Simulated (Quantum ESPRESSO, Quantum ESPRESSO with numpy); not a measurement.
# What limits the mobility in CaC2

Estimate the carrier mobilities of CaC2 from masses, dielectric constants, phonons and deformation potentials. The cell was relaxed beforehand at this level; its volume lies 4.2 % under that of the starting entry.

Program: Quantum ESPRESSO 7.5. Level of theory: DFT PBEsol, scalar-relativistic, plane waves, PseudoDojo stringent norm-conserving pseudopotentials. Results are calculated unless marked as measured.

This is a report of a sequence of runs, with most program output left out.

## (1) Starting point

It takes space group Immm (No. 71, orthorhombic). The conventional cell has a = 3.731 Å, b = 4.846 Å, c = 5.261 Å, α = 90.00°, β = 90.00°, γ = 90.00°. Ca has 8 C at 2.59 to 2.70 Å nearest. C has 1 C at 1.26 Å and 4 Ca at 2.59 to 2.70 Å nearest. Farther neighbours are not listed.

Coordinates:

```cif
data_structure
_symmetry_space_group_name_H-M 'Immm'
_symmetry_Int_Tables_number 71
_cell_length_a 3.7310
_cell_length_b 4.8456
_cell_length_c 5.2611
_cell_angle_alpha 90.000
_cell_angle_beta 90.000
_cell_angle_gamma 90.000
_cell_volume 95.12
loop_
_atom_site_label
_atom_site_type_symbol
_atom_site_symmetry_multiplicity
_atom_site_Wyckoff_symbol
_atom_site_fract_x
_atom_site_fract_y
_atom_site_fract_z
_atom_site_occupancy
Ca1 Ca 2 a 0.00000 0.00000 0.00000 1
C1 C 4 h 0.00000 0.87016 0.50000 1
```

## (2) Ground state

The self-consistent density of the unstrained cell, on which its band runs build.

scf.in

```
&CONTROL
  calculation = 'scf'
  prefix      = 'x'
  outdir      = './tmp'
  pseudo_dir  = './pseudo'
  tprnfor     = .true.
  tstress     = .true.
/
&SYSTEM
  ibrav       = 0
  nat         = 3
  ntyp        = 2
  ecutwfc     = 82.0
  occupations = 'fixed'
  nbnd        = 11
/
&ELECTRONS
  conv_thr         = 1.0d-12
  mixing_beta      = 0.7
  electron_maxstep = 100
/
ATOMIC_SPECIES
 Ca     40.0780  Ca.upf
 C      12.0110  C.upf
CELL_PARAMETERS angstrom
    -1.865517651    2.422785114    2.630573866
     1.865517651   -2.422785114    2.630573866
     1.865517651    2.422785114   -2.630573866
ATOMIC_POSITIONS crystal
 Ca     0.000000000   0.000000000   0.000000000
 C      0.370160565   0.500000000   0.870160565
 C      0.629839435   0.500000000   0.129839435
K_POINTS automatic
 8 8 8 0 0 0
```

Command:

```
$ OMP_NUM_THREADS=1 mpirun -n 4 pw.x -nk 4 -in scf.in > scf.out
```

It took 32 s on 4 MPI ranks of Arm Neoverse V1, shared host; peak memory 0.09 GiB.

This step gave:

```yaml
free_energy: -1378.1114 eV
energy_per_atom: -459.3705 eV
volume_per_atom: 15.85 Å³
pressure: -0.02300 GPa
gap_on_the_ground_state_mesh: 2.142 eV
```

At this level the gap is 2.14 eV on the k-mesh of the self-consistent run, which can miss the band edges.

## (3) Effective masses

The curvature is taken from levels at small steps around each extremum, in 13 directions and at two step lengths.

bands.in

```
&CONTROL
  verbosity = 'high'
  calculation = 'bands'
  prefix      = 'x'
  outdir      = './tmp'
  pseudo_dir  = './pseudo'
/
&SYSTEM
  nbnd = 18
  ibrav       = 0
  nat         = 3
  ntyp        = 2
  ecutwfc     = 82.0
  occupations = 'fixed'
/
&ELECTRONS
  diago_full_acc = .true.
  diago_thr_init = 1.0d-9
  conv_thr         = 1.0d-12
  mixing_beta      = 0.7
  electron_maxstep = 100
/
ATOMIC_SPECIES
 Ca     40.0780  Ca.upf
 C      12.0110  C.upf
CELL_PARAMETERS angstrom
    -1.865517651    2.422785114    2.630573866
     1.865517651   -2.422785114    2.630573866
     1.865517651    2.422785114   -2.630573866
ATOMIC_POSITIONS crystal
 Ca     0.000000000   0.000000000   0.000000000
 C      0.370160565   0.500000000   0.870160565
 C      0.629839435   0.500000000   0.129839435
K_POINTS crystal
 212
   0.000000000  0.000000000  0.000000000 1
  -0.002375251  0.002375251  0.002375251 1
   0.003084786 -0.003084786  0.003084786 1
   0.003349351  0.003349351 -0.003349351 1
   0.000501717 -0.000501717  0.003860829 1
  -0.003860829  0.003860829 -0.000501717 1
   0.000688793  0.004047905 -0.000688793 1
  -0.004047905 -0.000688793  0.004047905 1
      [... 204 more points cut here ...]
```

Command:

```
$ OMP_NUM_THREADS=1 mpirun -n 4 pw.x -nk 4 -in bands.in > bands.out
```

Elapsed: 52 s, on 4 MPI ranks; peak memory 0.08 GiB.

Numbers from this step:

| Property | Result |
| --- | --- |
| gap | 2.130 eV |
| least direct gap at the extrema | 2.447 eV |

Principal masses from central differences at 0.008 and 0.03 1/Å; none where several bands meet, where no mass tensor could be fitted or where the gap at the point is too small for a parabola; 0.04 and 0.08 1/Å away from Γ, extrapolated to zero step, since the plane-wave count jumps with k. Band extrema:

```tsv
band	point	k1	k2	k3	valleys in the zone	degeneracy	E - E_VBM (eV)	direct gap there (eV)	m1 (m_e)	m2 (m_e)	m3 (m_e)	DOS mass of one valley (m_e)	conductivity mass (m_e)	non-parabolicity (1/eV)
conduction	Γ	0	0	0	1	1	2.13	2.447	0.385	0.571	1.35	0.666	0.589	-
conduction	T	0	0	-0.5	2	1	2.417	3.217	0.376	0.392	2.61	0.727	0.536	-
valence	Γ-Y_0 0.57	0.2653	-0.2653	0.2653	2	1	0	4.23	0.519	1.8	2.63	1.35	1.05	-
valence	Γ	0	0	0	1	1	-0.3169	2.447	0.884	1.64	2.02	1.43	1.34	-
```

The refined gap is 2.130 eV, 12 meV under the value on the ground-state mesh, which misses an extremum.

## (4) Deformation potentials

Levels of different cells share no zero. Differences between bands need none; single edges are taken against the potential at the nuclei and a deep semicore band.

This step: DFT PBEsol, scalar-relativistic, plane waves, PseudoDojo stringent norm-conserving pseudopotentials (Quantum ESPRESSO with numpy post-processing).

This step gave:

| Property | Result |
| --- | --- |
| modulus for uniform scaling (Voigt) | 64.2 GPa |
| conduction volume potential | 6.937 eV, from the deepest semicore band |
| valence volume potential | 3.894 eV, from the deepest semicore band |
| longitudinal constants | 111, 149.3, 128.3 GPa, along x, y and z of the run's Cartesian frame, ions relaxed |
| effective acoustic potentials | 7.26, 4.14 eV, electrons and holes, as the scattering model takes them: the volume part, with a shear part where a uniaxial potential or b and d were obtained; below cubic symmetry the r.m.s. over the strain directions that were run, each counted once |
| bulk modulus | 61.9 GPa |
| volume deformation potential of the gap | 3.043 eV, dE_gap/dlnV |
| pressure coefficient of the gap | -52.9 meV/GPa |

Central differences at +-0.01; hydro per unit volume strain; mean over a degenerate set; potential at the nuclei: smooth potential under a Gaussian of 0.2 Å, mean over atoms; neither reference gives absolute potentials. Deformation, by row:

```tsv
strain	band	point	kx (Å⁻¹)	ky (Å⁻¹)	kz (Å⁻¹)	dE/d(strain), from the electrostatic potential at the nuclei (eV)	the same from the deepest semicore band (eV)	lowest branch less the mean (eV)	highest branch less the mean (eV)
hydro	conduction	Γ	0	0	0	4.434	6.937	-	-
hydro	conduction	T	-0.842	0.648	0	4.164	6.667	-	-
hydro	valence	Γ-Y_0 0.57	0	-0.688	0	1.391	3.894	-	-
xx	conduction	Γ	0	0	0	5.935	8.114	-	-
xx	conduction	T	-0.842	0.648	0	3.292	5.471	-	-
xx	valence	Γ-Y_0 0.57	0	-0.688	0	3.388	5.566	-	-
yy	conduction	Γ	0	0	0	1.409	3.947	-	-
yy	conduction	T	-0.842	0.648	0	5.624	8.162	-	-
yy	valence	Γ-Y_0 0.57	0	-0.688	0	-0.409	2.128	-	-
zz	conduction	Γ	0	0	0	5.961	8.748	-	-
zz	conduction	T	-0.842	0.648	0	3.58	6.367	-	-
zz	valence	Γ-Y_0 0.57	0	-0.688	0	1.201	3.989	-	-
```

One per cent more volume, by uniform scaling, moves the gap of 2.13 eV by +30 meV.

## (5) Zone-centre phonons and dielectric response

Polar scattering is set by the two dielectric constants and the longitudinal optical modes, which linear response at the zone centre gives.

This step: DFT PBEsol, scalar-relativistic, plane waves, PseudoDojo stringent norm-conserving pseudopotentials (Quantum ESPRESSO 7.5).

ph.in

```
phonons
&INPUTPH
  prefix = 'x'
  outdir = './tmp'
  fildyn = 'g.dyn'
  tr2_ph = 1.0d-16
  epsil  = .true.
/
0.000000000 0.000000000 0.000000000
```

scf.in is that of step 2.

Command:

```
$ OMP_NUM_THREADS=1 mpirun -n 4 ph.x -nk 4 -in ph.in > ph.out
```

Wall time 11 min (4 MPI ranks); peak memory 0.15 GiB; 46 min of CPU time.

ε∞:

```
3.59 0.00 0.00
0.00 4.66 0.00
0.00 0.00 3.88
```

Born charge (rows field, columns displacement), before the sum rule (e), principal values of the symmetric part by kind of site:

```tsv
atom	atoms with these values	low	middle	high	mean
Ca1	1	2.22	2.35	2.46	2.34
C2	2	-1.23	-1.17	-1.11	-1.17
```

In full for C2:

```
-1.11  0.00  0.00
 0.00 -1.17  0.00
 0.00  0.00 -1.23
```

Normalised displacements of the dynamical-matrix file; no sum rule. Modes at Γ, with each element's share of the kinetic energy (negative means imaginary):

```tsv
mode	frequency (cm⁻¹)	symmetry	Ca %	C %
1	-17.1	B_1u I	63	37
2	-17.0	B_2u I	63	37
3	-17.0	B_3u I	63	37
4	221.0	B_1g R	0	100
5	259.6	B_3u I	37	63
6	264.1	B_2u I	37	63
7	277.9	B_1u I	37	63
8	315.0	B_2g R	0	100
9	1882.4	A_g R	0	100
```

Displacements in mode 1 (-17.1 cm⁻¹), the largest set to 1:
```
Ca1 0.00 0.00 1.00
C2  0.00 0.00 0.99
C3  0.00 0.00 0.99
```

Displacements in mode 9 (1882.4 cm⁻¹), the largest set to 1:
```
Ca1  0.00  0.00  0.00
C2   0.00  1.00  0.00
C3   0.00 -1.00  0.00
```

The three lowest modes stand at up to 17 cm⁻¹ in size, where pure translations would give zero.

## (6) dynmat.x

The dynamical matrix is diagonalised with the sum rule, and the modes' dipoles give the ionic part of the static constant.

dynmat.in

```
&INPUT
  fildyn = 'g.dyn'
  asr    = 'simple'
  fileig = 'dynmat.eig'
  lperm  = .true.
/
```

Command:

```
$ dynmat.x -in dynmat.in > dynmat.out
```

The job ended after 0.46 s (1 thread; peak memory 0.15 GiB).

Unit eigenvectors of the mass-weighted matrix after the sum rule; no LO-TO term. The modes at Γ (shares of kinetic energy by element, %):

```tsv
mode	frequency (cm⁻¹)	symmetry	Ca %	C %
1	0.0	B_1u I	63	37
2	0.0	B_2u I	63	37
3	0.0	B_3u I	63	37
4	221.0	B_1g R	0	100
5	259.9	B_3u I	37	63
6	264.5	B_2u I	37	63
7	278.2	B_1u I	37	63
8	315.0	B_2g R	0	100
9	1882.4	A_g R	0	100
```

Displacements in mode 4 (221.0 cm⁻¹), the largest set to 1:
```
Ca1  0.00  0.00  0.00
C2   1.00  0.00  0.00
C3  -1.00  0.00  0.00
```

Displacements in mode 9 (1882.4 cm⁻¹), the largest set to 1:
```
Ca1  0.00  0.00  0.00
C2   0.00  1.00  0.00
C3   0.00 -1.00  0.00
```

Each mode apart, no LO-TO term. Lines of the infrared spectrum (strongest = 100):

```tsv
position (cm⁻¹)	label	IR intensity, relative
221	B_1g R	0.0
260	B_3u I	91
264	B_2u I	82
278	B_1u I	100
315	B_2g R	0.0
1882	A_g R	0.0
```

ε₀ (ions relaxed, fixed cell):

```
 8.44  0.00  0.00
 0.00 10.28  0.00
 0.00  0.00  9.25
```

The highest mode in this list at Γ, 1882.4 cm⁻¹, is mostly motion of C (100 % of the kinetic energy). The infrared spectrum is led by the line at 278 cm⁻¹ (B_1u I), followed by 260 (B_3u I) and 264 (B_2u I).

## (7) Zone-centre modes with the field of longitudinal waves

dynmat.in

```
&INPUT
  fildyn = 'g.dyn'
  asr    = 'simple'
  fileig = 'dynmat.eig'
  q(1)   = 1.0
  q(2)   = 0.0
  q(3)   = 0.0
/
```

Command:

```
$ dynmat.x -in dynmat.in > dynmat.out
```

The job ended after 0.45 s (1 thread; peak memory 0.15 GiB).

## (8) Zone-centre modes with the field of longitudinal waves

dynmat.in

```
&INPUT
  fildyn = 'g.dyn'
  asr    = 'simple'
  fileig = 'dynmat.eig'
  q(1)   = 0.0
  q(2)   = 0.0
  q(3)   = 1.0
/
```

Command:

```
$ dynmat.x -in dynmat.in > dynmat.out
```

Elapsed: 0.45 s, on 1 thread; peak memory 0.15 GiB.

## (9) Polaron and mobility models

The masses and dielectric data now enter closed formulas: Feynman's polaron for polar coupling, and, with the potentials and the stiffness, relaxation times for acoustic, polar and impurity scattering.

This step: DFT PBEsol, scalar-relativistic, plane waves, PseudoDojo stringent norm-conserving pseudopotentials (Quantum ESPRESSO with numpy post-processing).

This step gave:

```
electron hydrogenic level          : 92.2 meV, effective-mass donor or acceptor, conductivity mass and static constant
electron bohr radius               : 8.38 Å
Fröhlich estimate of the gap shift : -232.9 meV, zero-point, weak-coupling estimate
```

Parabolic valleys; elastic rates added, polar scattering with in-scattering (Rode's ladder). Electrons at 300 K, model:

```tsv
n = N_ionised (cm^-3)	mobility (cm²/Vs)	|S| (uV/K)	conductivity (S/cm)	power factor (uW/cm K²)
1.00e15	53.9	984	0.00864	0.00838
1.00e16	53.5	787	0.0856	0.053
1.00e17	50.8	591	0.813	0.284
1.00e18	42.1	401	6.75	1.09
1.00e19	30.6	220	49.1	2.37
1.00e20	24.7	84	396	2.82
```

Parabolic valleys; elastic rates added, polar scattering with in-scattering (Rode's ladder). Holes at 300 K, model:

```tsv
n = N_ionised (cm^-3)	mobility (cm²/Vs)	|S| (uV/K)	conductivity (S/cm)	power factor (uW/cm K²)
1.00e15	22.2	1135	0.00356	0.00459
1.00e16	22.1	937	0.0354	0.0311
1.00e17	21.4	741	0.343	0.188
1.00e18	18.7	549	2.99	0.901
1.00e19	14.1	361	22.6	2.94
1.00e20	11.5	176	184	5.73
```

Isotropic Froehlich model, one effective LO mode; binding, v, w, mass and radius near 0 K, while the mobility takes v and w at 300 K. Polarons, by row:

```tsv
carrier	Froehlich alpha	alpha hw (meV)	Feynman binding energy (meV)	v	w	model mass v²/w² (band masses)	radius (Å)	Hellwarth mobility at 300 K (cm²/Vs)
electron	1.85	95.9	98.8	3.18	2.69	1.39	19.3	25.3
hole	2.64	137	142	3.31	2.57	1.66	11.1	8.18
```

300 K, model. Mobility against carriers; values in cm²/Vs:

```tsv
carriers (cm^-3)	electron, mobility	hole, mobility
1.0e15	53.9	22.2
1.0e16	53.5	22.1
1.0e17	50.8	21.4
1.0e18	42.1	18.7
1.0e19	30.6	14.1
1.0e20	24.7	11.5
```

Models at n = N_ionised = 1e16 cm^-3; no intervalley or optical deformation scattering. Electron mobility against temperature; values in cm²/Vs:

```tsv
temperature (K)	Hellwarth polaron	acoustic	polar optical	impurity	total
100	625	2440	4900	6840	1040
150	118	1330	621	11000	364
200	53.6	861	204	15600	154
300	25.3	469	62.2	25700	53.5
400	17.6	305	33.8	36900	30
500	14.2	218	23.7	49000	21.2
700	11	132	16.2	75600	14.2
```

Models at n = N_ionised = 1e16 cm^-3; no intervalley or optical deformation scattering. Hole mobility against temperature; values in cm²/Vs:

```tsv
temperature (K)	Hellwarth polaron	acoustic	polar optical	impurity	total
100	202	1460	1930	4860	578
150	38	793	244	7940	168
200	17.2	515	80.4	11300	66.3
300	8.18	280	24.4	18900	22.1
400	5.77	182	13.3	27200	12.3
500	4.71	130	9.33	36300	8.65
700	3.74	78.6	6.38	56200	5.84
```

Formulas: α = (e²/4πε₀ħ)(1/ε∞ − 1/ε₀)√(m/2ħω) with the density-of-states mass of one valley; Feynman's variational v and w at temperature (Ōsaka), with Hellwarth's mobility on the conductivity mass; acoustic rate ∝ D² kT g(E)/C; Brooks–Herring impurities; elastic rates added at each energy, and the polar term solved with its in-scattering on Rode's ladder of energies E ± ħω; hydrogenic level 13.6 eV · m/ε₀² on the conductivity mass. The relaxation-time rows were computed again from the same inputs, since a first pass had left out the in-scattering and read low.

The models took:

| Quantity | Value |
| --- | --- |
| masses from | DFT PBEsol, scalar-relativistic, plane waves, PseudoDojo stringent norm-conserving pseudopotentials  |
| coupling from | DFT PBEsol, scalar-relativistic, plane waves, PseudoDojo stringent norm-conserving pseudopotentials  |
| ε∞ | 4.045  |
| ε static | 9.324  |
| LO energy | 51.77 meV, effective (Hellwarth-Biaggio B) |
| longitudinal modulus | 129.5 GPa |
| potential reference | deepest semicore band  |
| electron DOS mass | 0.666 m_e, one valley and band |
| electron conductivity mass | 0.589 m_e |
| electron valleys or bands | 1  |
| electron deformation potential | 7.26 eV (0.5 at least) |
| hole DOS mass | 1.35 m_e, one valley and band |
| hole conductivity mass | 1.05 m_e |
| hole valleys or bands | 2  |
| hole deformation potential | 4.14 eV (0.5 at least) |

## (10) What came out

```
electron polaron                           : α = 1.85, binding 98.8 meV, Hellwarth mobility (polar modes) 25.3 cm²/Vs at 300 K
hole polaron                               : α = 2.64, binding 142 meV, Hellwarth mobility (polar modes) 8.18 cm²/Vs at 300 K
electron mobility, model, 300 K, 1e17 cm⁻³ : 50.8 cm²/Vs
hole mobility, model, 300 K, 1e17 cm⁻³     : 21.4 cm²/Vs
electron hydrogenic level                  : 92.2 meV, effective-mass donor or acceptor, conductivity mass and static constant
electron bohr radius                       : 8.38 Å
Fröhlich estimate of the gap shift         : -232.9 meV, zero-point, weak-coupling estimate
```

**Reading.** The relaxation-time mobilities include in-scattering, computed again from the inputs after a first pass without it. Both carriers couple with intermediate strength, and form large polarons of raised mass. The continuum model cannot tell whether a carrier traps itself on a few atoms, as holes do in many halides and oxides. Two models stand side by side: the polaron model dresses the carrier and counts polar modes alone, while the relaxation-time model keeps the bare mass and adds acoustic and impurity scattering, so their mobilities need not agree. Hellwarth's formula also reads low where kT is well under the phonon energy, by about 3kT/2ħω. For electrons at 300 K and 1e16 cm⁻³ the polar optical scattering limits the model's mobility. For holes at 300 K and 1e16 cm⁻³ the polar optical scattering limits the model's mobility. The masses differ strongly by direction, which one averaged mobility hides. These are closed-form models on parabolic, isotropic bands, good for trends. They leave out intervalley, optical deformation and piezoelectric scattering, so where polar coupling is weak the mobilities can be several times too high, for holes up to ten times. Semilocal functionals usually give gaps that are too small, and light masses that are too light along with them. Principal masses come from a fit over all directions and scatter against single directions by up to about 15 % where the bands are not parabolic. Below cubic symmetry pressure strains the axes unequally, so the pressure coefficient is built from the potentials along the axes and differs from −a/B.

[Launcher and loader lines and one remark on files are left out of these logs.]

[Logs are printed without paths, hosts, clocks, repeated set-up lines and the standing remarks that a program may print on its own settings, such as how far it seeks lower states.]

[Hosts, paths, dates, database ids (printed as entryN), source tags and the programs' standing remarks are cut or masked in the printed files.]
